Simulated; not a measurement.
Records of electronic-structure calculations.

### Ab initio dynamics of molten NaI (124 atoms)

The cell holds 124 atoms: 62 Na and 62 I. Its edges and angles: a = 18.013 Å, b = 18.013 Å, c = 18.013 Å, α = 90.0°, β = 90.0°, γ = 90.0°. 124 atoms (62 Na, 62 I) placed at random at 2.64 g/cm^3, melted at 1800 K for 10 ps at fixed volume with the Lennard-Jones and Coulomb ion parameters for SPC/E (Joung and Cheatham, J. Phys. Chem. B 112, 9020 (2008)), full charges. Snapshot at the end of a hold of 20 ps at 1040 K and fixed volume. The density is the measured one of the melt at 1040 K (2.6403 g/cm^3).

```
method                                                                          : Kohn-Sham DFT, PBE+D3(BJ), PAW (set soft_2, large core), plane waves (and 1 further level or step)
program                                                                         : unnamed code
settings of one run                                                             : cutoff 420 eV, 1×1×1 k-mesh, Fermi-Dirac occupations, smearing width 0.09 eV, threads 5, repeats 1×1×1, PAW set soft 2
cost                                                                            : 5 runs, 21 min in all on 1 × NVIDIA H100 80GB HBM3 with 5 threads of AMD EPYC 7R13 (Zen 3), shared host (the runs of this entry)
notes                                                                           : One k-point samples the zone, so gaps and level spacings can miss the band edges. The program’s warnings: datasets by core and xc potential rough in thin density. Liquid at 1040 K: the slope of the later half of the mean square displacement gives diffusion coefficients of about 1.0e-4 cm²/s (Na); over so short a run these are rough. Filled and empty levels are parted by 2.05 eV (at Γ alone); a semilocal functional tends to put such gaps too low. In a disordered cell it changes from sample to sample and from frame to frame. [rest of the remark cut]
mean temperature, second half (liquid at 1040 K)                                : 961.1 K
temperature swing, second half (liquid at 1040 K)                               : 58.48 K
mean pressure, second half (liquid at 1040 K)                                   : -0.0537 GPa
slope of the conserved energy against time, by least squares (liquid at 1040 K) : -0.0055 meV/atom/ps
free energy per atom                                                            : -3328.2855 eV/atom
pressure                                                                        : -0.335 GPa
r.m.s. force component                                                          : 0.411 eV/Å
spacing of highest filled and lowest empty level                                : 2.051 eV
wall time of the 5 DFT runs                                                     : 21 min
```

Liquid at 1040 K: by the end of the lags followed (0.44 ps), the least mobile element has a mean square displacement of 1.8 Å², too little over such short lags to show that the memory of the start is lost. Liquid at 1040 K: the potential energy still drifts by -12 meV/atom between the last two quarters, so the cell isn't at equilibrium and its averages are those of a relaxing fluid.

[Logs are printed without paths, hosts, clocks, repeated set-up lines and the standing remarks that a program may print on its own settings, such as how far it seeks lower states.]

[Hosts, paths, dates, database ids (printed as entryN), source tags and the programs' standing remarks are cut or masked in the printed files.]
